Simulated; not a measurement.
# Charge state 0 of S_N in Li9S3N (Pm-3m)

Wanted: the geometry of S_N at charge 0 in Li9S3N (Pm-3m), and the states that it brings. We take a cell of 104 host atoms with 1 N taken out and 1 S put in.

Calculated with an electronic-structure code; plane-wave PAW DFT, PBEsol and LDA; relaxation and single points of a defect supercell.

Report form: the programs' logs are mostly left out.

## 1. The starting structure

The cell holds 104 atoms: 72 Li, 25 S and 7 N. Cell: a = 10.909 Å, b = 10.909 Å, c = 10.909 Å, α = 90.0°, β = 90.0°, γ = 90.0°. It derives from Li9S3N (space group Pm-3m). Nearest the centre at fractional (0.500, 0.500, 0.500): S104 at 0.00 Å, Li3 at 2.05 Å, Li27 at 2.05 Å, Li19 at 2.05 Å, Li60 at 2.05 Å, Li93 at 2.05 Å, Li69 at 2.05 Å, Li44 at 2.05 Å.

The host's dielectric constants go in as inputs: 4.54 for the electrons alone, 11.18 with the ions, from a response run on this crystal (DFPT, PBEsol) at that run's own cell.

The cell's shortest repeat is 10.9 Å.

The run is spin-polarised, with the moment locked to 1 μB.

## 2. Relaxing the atoms, PBEsol

Random displacements of about 0.05 Å break the site symmetry at the start, so that the relaxation can reach a distorted minimum if there is one. Forces are taken at one point at (¼, ¼, ¼). The electron count is odd, so at least one spin is unpaired; this run locks the moment at 1 μB.

The input, q0_M1.relax/input.yaml:

```yaml
crystal:
  lattice:
    - [10.90945604, 0.0, 0.0]
    - [0.0, 10.90945604, 0.0]
    - [0.0, 0.0, 10.90945604]
  atoms:
    - { symbol: Li, position: [0.39151863, 0.10848137, 0.39151863] }
    - { symbol: Li, position: [0.10848137, 0.10848137, 0.10848137] }
    - { symbol: Li, position: [0.39151863, 0.39151863, 0.39151863] }
    - { symbol: Li, position: [0.10848137, 0.39151863, 0.10848137] }
    - { symbol: Li, position: [0.39151863, 0.10848137, 0.10848137] }
    - { symbol: Li, position: [0.39151863, 0.39151863, 0.10848137] }
    - { symbol: Li, position: [0.25, 0.25, 0.25] }
    - { symbol: Li, position: [0.10848137, 0.39151863, 0.39151863] }
    - { symbol: Li, position: [0.10848137, 0.10848137, 0.39151863] }
    - { symbol: S, position: [0.25, 0.25, 0.0] }
    - { symbol: S, position: [0.0, 0.25, 0.25] }
    - { symbol: S, position: [0.25, 0.0, 0.25] }
    - { symbol: "N", position: [0.0, 0.0, 0.0] }
    - { symbol: Li, position: [0.39151863, 0.10848137, 0.89151863] }
    - { symbol: Li, position: [0.10848137, 0.10848137, 0.60848137] }
    - { symbol: Li, position: [0.39151863, 0.39151863, 0.89151863] }
    - { symbol: Li, position: [0.10848137, 0.39151863, 0.60848137] }
    - { symbol: Li, position: [0.39151863, 0.10848137, 0.60848137] }
    - { symbol: Li, position: [0.39151863, 0.39151863, 0.60848137] }
    - { symbol: Li, position: [0.25, 0.25, 0.75] }
    - { symbol: Li, position: [0.10848137, 0.39151863, 0.89151863] }
    - { symbol: Li, position: [0.10848137, 0.10848137, 0.89151863] }
    - { symbol: S, position: [0.25, 0.25, 0.5] }
    - { symbol: S, position: [0.0, 0.25, 0.75] }
    - { symbol: S, position: [0.25, 0.0, 0.75] }
    - { symbol: "N", position: [0.0, 0.0, 0.5] }
    - { symbol: Li, position: [0.39151863, 0.60848137, 0.39151863] }
    - { symbol: Li, position: [0.10848137, 0.60848137, 0.10848137] }
    - { symbol: Li, position: [0.39151863, 0.89151863, 0.39151863] }
    - { symbol: Li, position: [0.10848137, 0.89151863, 0.10848137] }
    - { symbol: Li, position: [0.39151863, 0.60848137, 0.10848137] }
    - { symbol: Li, position: [0.39151863, 0.89151863, 0.10848137] }
    - { symbol: Li, position: [0.25, 0.75, 0.25] }
    - { symbol: Li, position: [0.10848137, 0.89151863, 0.39151863] }
    - { symbol: Li, position: [0.10848137, 0.60848137, 0.39151863] }
    - { symbol: S, position: [0.25, 0.75, 0.0] }
    - { symbol: S, position: [0.0, 0.75, 0.25] }
    - { symbol: S, position: [0.25, 0.5, 0.25] }
    - { symbol: "N", position: [0.0, 0.5, 0.0] }
    - { symbol: Li, position: [0.39151863, 0.60848137, 0.89151863] }
    - { symbol: Li, position: [0.10848137, 0.60848137, 0.60848137] }
    - { symbol: Li, position: [0.39151863, 0.89151863, 0.89151863] }
    - { symbol: Li, position: [0.10848137, 0.89151863, 0.60848137] }
    - { symbol: Li, position: [0.39151863, 0.60848137, 0.60848137] }
    - { symbol: Li, position: [0.39151863, 0.89151863, 0.60848137] }
    - { symbol: Li, position: [0.25, 0.75, 0.75] }
    - { symbol: Li, position: [0.10848137, 0.89151863, 0.89151863] }
    - { symbol: Li, position: [0.10848137, 0.60848137, 0.89151863] }
    - { symbol: S, position: [0.25, 0.75, 0.5] }
    - { symbol: S, position: [0.0, 0.75, 0.75] }
    - { symbol: S, position: [0.25, 0.5, 0.75] }
    - { symbol: "N", position: [0.0, 0.5, 0.5] }
    - { symbol: Li, position: [0.89151863, 0.10848137, 0.39151863] }
    - { symbol: Li, position: [0.60848137, 0.10848137, 0.10848137] }
    - { symbol: Li, position: [0.89151863, 0.39151863, 0.39151863] }
    - { symbol: Li, position: [0.60848137, 0.39151863, 0.10848137] }
    - { symbol: Li, position: [0.89151863, 0.10848137, 0.10848137] }
    - { symbol: Li, position: [0.89151863, 0.39151863, 0.10848137] }
    - { symbol: Li, position: [0.75, 0.25, 0.25] }
    - { symbol: Li, position: [0.60848137, 0.39151863, 0.39151863] }
    - { symbol: Li, position: [0.60848137, 0.10848137, 0.39151863] }
    - { symbol: S, position: [0.75, 0.25, 0.0] }
    - { symbol: S, position: [0.5, 0.25, 0.25] }
    - { symbol: S, position: [0.75, 0.0, 0.25] }
    - { symbol: "N", position: [0.5, 0.0, 0.0] }
    - { symbol: Li, position: [0.89151863, 0.10848137, 0.89151863] }
    - { symbol: Li, position: [0.60848137, 0.10848137, 0.60848137] }
    - { symbol: Li, position: [0.89151863, 0.39151863, 0.89151863] }
    - { symbol: Li, position: [0.60848137, 0.39151863, 0.60848137] }
    - { symbol: Li, position: [0.89151863, 0.10848137, 0.60848137] }
    - { symbol: Li, position: [0.89151863, 0.39151863, 0.60848137] }
    - { symbol: Li, position: [0.75, 0.25, 0.75] }
    - { symbol: Li, position: [0.60848137, 0.39151863, 0.89151863] }
    - { symbol: Li, position: [0.60848137, 0.10848137, 0.89151863] }
    - { symbol: S, position: [0.75, 0.25, 0.5] }
    - { symbol: S, position: [0.5, 0.25, 0.75] }
    - { symbol: S, position: [0.75, 0.0, 0.75] }
    - { symbol: "N", position: [0.5, 0.0, 0.5] }
    - { symbol: Li, position: [0.89151863, 0.60848137, 0.39151863] }
    - { symbol: Li, position: [0.60848137, 0.60848137, 0.10848137] }
    - { symbol: Li, position: [0.89151863, 0.89151863, 0.39151863] }
    - { symbol: Li, position: [0.60848137, 0.89151863, 0.10848137] }
    - { symbol: Li, position: [0.89151863, 0.60848137, 0.10848137] }
    - { symbol: Li, position: [0.89151863, 0.89151863, 0.10848137] }
    - { symbol: Li, position: [0.75, 0.75, 0.25] }
    - { symbol: Li, position: [0.60848137, 0.89151863, 0.39151863] }
    - { symbol: Li, position: [0.60848137, 0.60848137, 0.39151863] }
    - { symbol: S, position: [0.75, 0.75, 0.0] }
    - { symbol: S, position: [0.5, 0.75, 0.25] }
    - { symbol: S, position: [0.75, 0.5, 0.25] }
    - { symbol: "N", position: [0.5, 0.5, 0.0] }
    - { symbol: Li, position: [0.89151863, 0.60848137, 0.89151863] }
    - { symbol: Li, position: [0.60848137, 0.60848137, 0.60848137] }
    - { symbol: Li, position: [0.89151863, 0.89151863, 0.89151863] }
    - { symbol: Li, position: [0.60848137, 0.89151863, 0.60848137] }
    - { symbol: Li, position: [0.89151863, 0.60848137, 0.60848137] }
    - { symbol: Li, position: [0.89151863, 0.89151863, 0.60848137] }
    - { symbol: Li, position: [0.75, 0.75, 0.75] }
    - { symbol: Li, position: [0.60848137, 0.89151863, 0.89151863] }
    - { symbol: Li, position: [0.60848137, 0.60848137, 0.89151863] }
    - { symbol: S, position: [0.75, 0.75, 0.5] }
    - { symbol: S, position: [0.5, 0.75, 0.75] }
    - { symbol: S, position: [0.75, 0.5, 0.75] }
    - { symbol: S, position: [0.5, 0.5, 0.5] }
  host:
    repeats: [2, 2, 2]
    atoms:
      - { symbol: Li, position: [0.78303726, 0.21696274, 0.78303726] }
      - { symbol: Li, position: [0.21696274, 0.21696274, 0.21696274] }
      # ... 11 more atoms of the perfect host
basis:
  ecutwfc: 420
  xc_grid: 2
hamiltonian:
  xc: pbesol
kpoints:
  mp_grid: { grid: [1, 1, 1], shift: [0.25, 0.25, 0.25] }
magnetization:
  spin_polarized: true
  initial_magnetization: 1
  spin_locking: { lock_magnetization: hard }
scf:
  occupations: { method: fixed }
  max_iter: 60
output:
  forces: true
  charged_corrections:
    epsilon: 4.54
    static_epsilon: 11.18
    defect_position: [0.5, 0.5, 0.5]
relax:
  f_tol: 0.02
  max_steps: 80
  random_displacement: { amplitude: 0.05, seed: 7850 }
checkpoint:
  write: "../q0_M1.relax.run"
  compress: false
  write_wavefunctions: true
  write_every: 100000
```

The run is started by

```sh
dft run input.yaml --threads 4 --pin off --max-ram 7536MiB --backend cpu --events-out ev --progress --plain --runs-dir out
```

The job ended after 6.7 min (4 threads of Arm Neoverse V1, shared host; peak memory 4 GiB; 26 min of CPU time).

Relaxation path:

```
step  energy less that of the first step (eV)  largest force component (eV/Å)
   1                                   0.0000                          1.7086
   2                                  -2.0076                          0.8702
   3                                  -2.8875                          0.1179
   4                                  -2.9047                          0.0536
   5                                  -2.6507                          0.2836
   6                                  -2.9160                          0.0107
   7                                  -2.9167                          0.0092
   8                                  -2.9171                          0.0075
```

Relaxation step 5 was tried and not accepted.

The atoms that moved most (Å, from the sites as typed, ahead of the random displacement, the mean shift of all atoms taken out):

```
atom      dx      dy      dz  length
 Li3  -0.148  -0.175  -0.147   0.272
Li93   0.148   0.175   0.146   0.271
Li27  -0.149   0.169  -0.146   0.269
Li69   0.148  -0.169   0.146   0.268
Li44  -0.149   0.170   0.143   0.267
Li19  -0.143  -0.170   0.148   0.267
Li60   0.149  -0.170  -0.142   0.267
Li87   0.143   0.169  -0.148   0.266
```

The largest force component ends at 0.0075 eV/Å, within the tolerance of 0.02 eV/Å. The energy fell by 2.92 eV, counted from the randomly displaced start.

Neighbours of S104 at the end:

```
atom  distance (Å)
Li87         2.316
Li60         2.316
Li19         2.316
Li44         2.316
Li69         2.318
Li27         2.318
Li93         2.321
 Li3         2.321
```

## 3. Levels and charges at this geometry

Defect states can disperse in a cell of this size, so the energy is taken again at a 2×2×2 shifted mesh, on the relaxed structure. This run also reports how far each state near the gap is spread, and the spin density at the nuclei.

The sampling is now a 2×2×2 shifted mesh.

The input, q0_M1.point/input.yaml:

```yaml
crystal:
  checkpoint: "../q0_M1.relax.run"
  host: checkpoint
basis:
  ecutwfc: 420
  xc_grid: 2
hamiltonian:
  xc: pbesol
kpoints:
  mp_grid: { grid: [2, 2, 2], shift: [0.5, 0.5, 0.5] }
magnetization:
  spin_polarized: true
  initial_magnetization: 1
  spin_locking: { lock_magnetization: hard }
scf:
  occupations: { method: fermi_dirac, width: 0.01 }
  max_iter: 60
output:
  forces: true
  eigenvalues: true
  charged_corrections:
    epsilon: 4.54
    static_epsilon: 11.18
    defect_position: [0.5, 0.5, 0.5]
  eigenstates: { localisation: true }
  populations: true
  efg: {}
  band_densities: [{ bands: [v1, v1] }, { bands: [c1, c1] }]
  write_density: true
  write_potential: true
  volumetric_format: npy
checkpoint:
  read: "../q0_M1.relax.run"
  write: "../q0_M1.point.run"
  compress: false
  write_wavefunctions: false
  write_every: 100000
```

Elapsed: 7 min, on 4 threads; peak memory 5 GiB; 28 min of CPU time.

Under PBEsol at a 2×2×2 shifted mesh the largest force component on this structure is 0.02 eV/Å.

States next to the filling edge at the first k-point, on the run's own zero (eigenstates.tsv). The participation number counts the atoms that a state is spread over, of 104; bands count from 0.

```
spin  band  energy (eV)  occupation  participation  largest share on  share
down   194        3.558        1.00           13.6               N13   0.15
down   195        3.598        1.00           17.9               N39   0.12
down   196        3.603        1.00           13.2               N39   0.20
down   197        3.615        1.00           12.0               N26   0.19
down   198        3.695        1.00           18.3               N78   0.14
down   199        3.706        1.00           17.7               N91   0.14
down   200        6.743        0.00           91.5              Li44   0.01
down   201        6.749        0.00           91.4              Li19   0.01
down   202        6.967        0.00           47.0              Li33   0.04
down   203        7.589        0.00           81.1               Li7   0.03
down   204        7.597        0.00           98.1              Li46   0.02
  up   195        3.596        1.00           17.4               N39   0.13
  up   196        3.599        1.00           13.2               N39   0.20
  up   197        3.616        1.00           12.0               N26   0.19
  up   198        3.690        1.00           18.6               N78   0.13
  up   199        3.707        1.00           17.7               N91   0.14
  up   200        6.577        1.00           90.8              Li27   0.02
  up   201        6.700        0.00           91.5              Li87   0.01
  up   202        6.945        0.00           49.9              Li33   0.04
  up   203        7.493        0.00           96.6              Li93   0.02
  up   204        7.522        0.00           94.0               N13   0.02
  up   205        7.525        0.00           99.0              Li59   0.02
```

Under PBEsol at the first k-point of a 2×2×2 shifted mesh, the highest filled state is spin up, spread over 91 of 104 atoms, and the lowest empty one, 0.12 eV above it, is spin up, spread over 91 of 104 atoms.

Valence electrons by atom (Löwdin), nearest atoms first, with the excess over far atoms of the same element, which can also hold differences between inequivalent host sites (the log counts sites from 0):

```
atom  distance from the centre (Å)  electrons  excess
S104                          0.01      7.137   0.050
Li87                          2.31      2.362   0.000
Li60                          2.31      2.362   0.000
Li27                          2.32      2.362   0.000
Li93                          2.32      2.362   0.000
Li69                          2.32      2.362   0.000
Li44                          2.32      2.362   0.000
Li19                          2.32      2.362   0.000
```

The atoms' spheres hold 0.12 of the 1 μB, none over 0.01 μB.

Contact couplings A = (2/3) μ0 ge μB gN μN ρs / (2S h), for each element's most abundant magnetic isotope:

```
atom  isotope  distance from the centre (Å)  contact spin density (e/Å³)  A (MHz)
 S90      33S                          3.88                        0.479     24.4
S103      33S                          3.89                        0.479     24.4
 S51      33S                          3.89                        0.479     24.4
 S38      33S                          3.89                        0.479     24.4
 S25      33S                          6.69                        0.399     20.3
 S64      33S                          6.68                        0.399     20.3
 S77      33S                          6.69                        0.399     20.3
 S12      33S                          6.69                        0.399     20.3
S102      33S                          3.90                        0.102      5.2
 S63      33S                          3.89                        0.102      5.2
```

Spin density in the ac plane at fractional y = 0.500, through the centre, with atoms of S and N within 0.45 Å of it.

Values in units of 1e-3 e/Å³, 13 rows by 16 columns, each cell a mean:
```
-1.7  0.2  1.0  1.2  1.2  1.1  0.5 -1.3 -1.9  0.2  1.0  1.2  1.2  1.1  0.5 -1.1
 0.5  0.9  0.9  0.5  0.4  0.7  0.9  0.6  0.6  0.9  0.8  0.4  0.4  0.8  1.0  0.6
 1.0  0.9  0.2  0.3  0.7  0.2  0.7  1.1  1.1  0.9  0.2  0.6  0.4  0.1  0.7  1.0
 1.0  0.8  0.1  0.9  1.6  0.3  0.7  1.2  1.2  0.9  0.2  1.4  1.2  0.1  0.6  1.0
 0.7  0.9  0.7  0.2  0.2  0.6  1.1  1.1  1.1  1.2  0.8  0.3  0.2  0.5  0.9  0.7
-0.8  0.4  1.1  1.2  1.3  1.4  1.2  0.6  0.5  1.1  1.4  1.3  1.2  1.1  0.6 -0.5
-3.8 -0.1  1.0  1.4  1.6  1.4  1.1  0.2  0.0  0.9  1.4  1.5  1.5  1.1  0.3 -2.6
-0.1  0.6  1.1  1.0  1.0  1.3  1.2  0.8  0.7  1.1  1.3  1.1  1.0  1.1  0.8  0.0
 0.8  0.9  0.5  0.2  0.3  0.3  1.0  1.2  1.2  1.1  0.5  0.3  0.3  0.3  0.8  0.9
 1.1  0.8  0.1  0.9  1.7  0.4  0.6  1.2  1.3  0.8  0.2  1.5  1.2  0.1  0.6  1.0
 0.9  0.9  0.3  0.1  0.3  0.2  0.8  1.0  1.0  0.9  0.3  0.3  0.2  0.2  0.8  1.0
 0.3  0.8  1.0  0.8  0.7  0.9  0.9  0.4  0.3  0.8  1.0  0.7  0.7  1.0  0.9  0.4
-2.8  0.0  0.9  1.3  1.3  1.0  0.4 -2.1 -3.1  0.0  0.9  1.2  1.3  1.1  0.4 -1.8
```
Columns run along a (10.9 Å), rows up along c (10.9 Å). Atoms in or near the plane, at fractional coordinates: S at (0.25, 0.25), N at (0.00, 0.00), S at (0.25, 0.75), N at (0.00, 0.50), S at (0.75, 0.25), N at (0.50, 0.00), S at (0.75, 0.75), S at (0.50, 0.50).

Valence density in the ac plane at fractional y = 0.500, through the centre, with atoms of S and N within 0.45 Å of it. It is the smooth field of the valence electrons, not physical close to the nuclei.

Values in e/Å³, 13 rows by 16 columns, each cell a mean:
```
1.6 0.4 0.1 0.0 0.0 0.1 0.2 1.3 1.6 0.4 0.1 0.0 0.0 0.1 0.2 1.3
0.2 0.1 0.1 0.2 0.2 0.1 0.1 0.1 0.2 0.1 0.1 0.2 0.2 0.1 0.1 0.1
0.0 0.1 0.3 0.9 0.9 0.5 0.1 0.0 0.0 0.1 0.3 0.9 0.9 0.5 0.1 0.0
0.0 0.1 0.4 0.9 0.9 0.5 0.1 0.0 0.0 0.1 0.3 0.9 0.9 0.6 0.1 0.0
0.1 0.1 0.1 0.3 0.3 0.2 0.1 0.1 0.1 0.1 0.1 0.3 0.4 0.2 0.1 0.1
1.0 0.3 0.1 0.0 0.0 0.1 0.2 0.7 0.8 0.4 0.1 0.0 0.0 0.1 0.2 0.8
2.6 0.6 0.1 0.0 0.0 0.1 0.4 0.9 0.8 0.6 0.1 0.0 0.0 0.1 0.3 2.0
0.6 0.2 0.1 0.1 0.1 0.1 0.2 0.5 0.6 0.3 0.1 0.1 0.1 0.1 0.1 0.5
0.1 0.1 0.2 0.5 0.6 0.2 0.1 0.1 0.1 0.1 0.2 0.5 0.6 0.3 0.1 0.1
0.0 0.1 0.4 0.9 0.8 0.6 0.1 0.0 0.0 0.1 0.4 0.9 0.8 0.6 0.1 0.0
0.0 0.1 0.3 0.7 0.8 0.4 0.1 0.0 0.0 0.1 0.2 0.7 0.8 0.4 0.1 0.0
0.3 0.1 0.1 0.1 0.1 0.1 0.1 0.2 0.3 0.1 0.1 0.1 0.1 0.1 0.1 0.2
2.2 0.5 0.1 0.0 0.0 0.1 0.3 1.7 2.2 0.5 0.1 0.0 0.0 0.1 0.3 1.7
```
Columns run along a (10.9 Å), rows up along c (10.9 Å). Atoms in or near the plane, at fractional coordinates: S at (0.25, 0.25), N at (0.00, 0.00), S at (0.25, 0.75), N at (0.00, 0.50), S at (0.75, 0.25), N at (0.50, 0.00), S at (0.75, 0.75), S at (0.50, 0.50).

Electrostatic potential energy in the ac plane at fractional y = 0.500, through the centre, with atoms of S and N within 0.45 Å of it. With pseudopotentials it is smooth inside the atoms' cores, unlike the true potential.

Values in eV, 13 rows by 16 columns, each cell a mean:
```
-14   6   7   8   8   7   7  -7 -13   6   7   8   8   7   7  -8
  8   6   5   6   6   6   5   7   8   6   5   6   6   6   5   7
  8   7   3 -19 -22   0   7   8   8   7   4 -18 -23  -1   7   8
  8   7   2 -24 -27  -2   7   8   8   7   4 -23 -27  -4   7   8
  8   6   5   4   3   6   6   7   7   6   6   4   3   5   5   7
 -4   6   6   7   8   7   5 -10 -14   2   6   7   8   7   7   0
-29   5   8   8   8   7   2 -28 -30  -5   7   8   8   8   8 -20
  4   6   6   7   8   6   5  -3  -5   4   6   7   8   6   6   5
  8   6   5  -1  -3   5   6   7   7   6   6  -1  -4   4   6   7
  8   8   2 -28 -30  -4   7   8   8   8   3 -27 -30  -6   7   8
  8   7   4 -11 -15   3   6   7   8   7   5 -10 -15   2   6   7
  7   6   5   7   7   6   5   7   7   6   5   7   7   6   5   7
-23   5   7   8   8   7   8 -15 -23   6   7   8   8   7   7 -15
```
Columns run along a (10.9 Å; values clipped at the 3rd and 97th percentile), rows up along c (10.9 Å). Atoms in or near the plane, at fractional coordinates: S at (0.25, 0.25), N at (0.00, 0.00), S at (0.25, 0.75), N at (0.00, 0.50), S at (0.75, 0.25), N at (0.50, 0.00), S at (0.75, 0.75), S at (0.50, 0.50).

(Part 1 of 2 ends here.)

[Logs are printed without paths, hosts, clocks, repeated set-up lines and the standing remarks that a program may print on its own settings, such as how far it seeks lower states.]

[Hosts, paths, dates, database ids (printed as entryN), source tags and the programs' standing remarks are cut or masked in the printed files.]

[A defect's name tells the site on which it was built; relaxed atoms can leave that site.]

[For some hosts the program warned that the k-mesh of the response run may be too coarse for force constants and the static dielectric constant; such warnings are not shown here.]
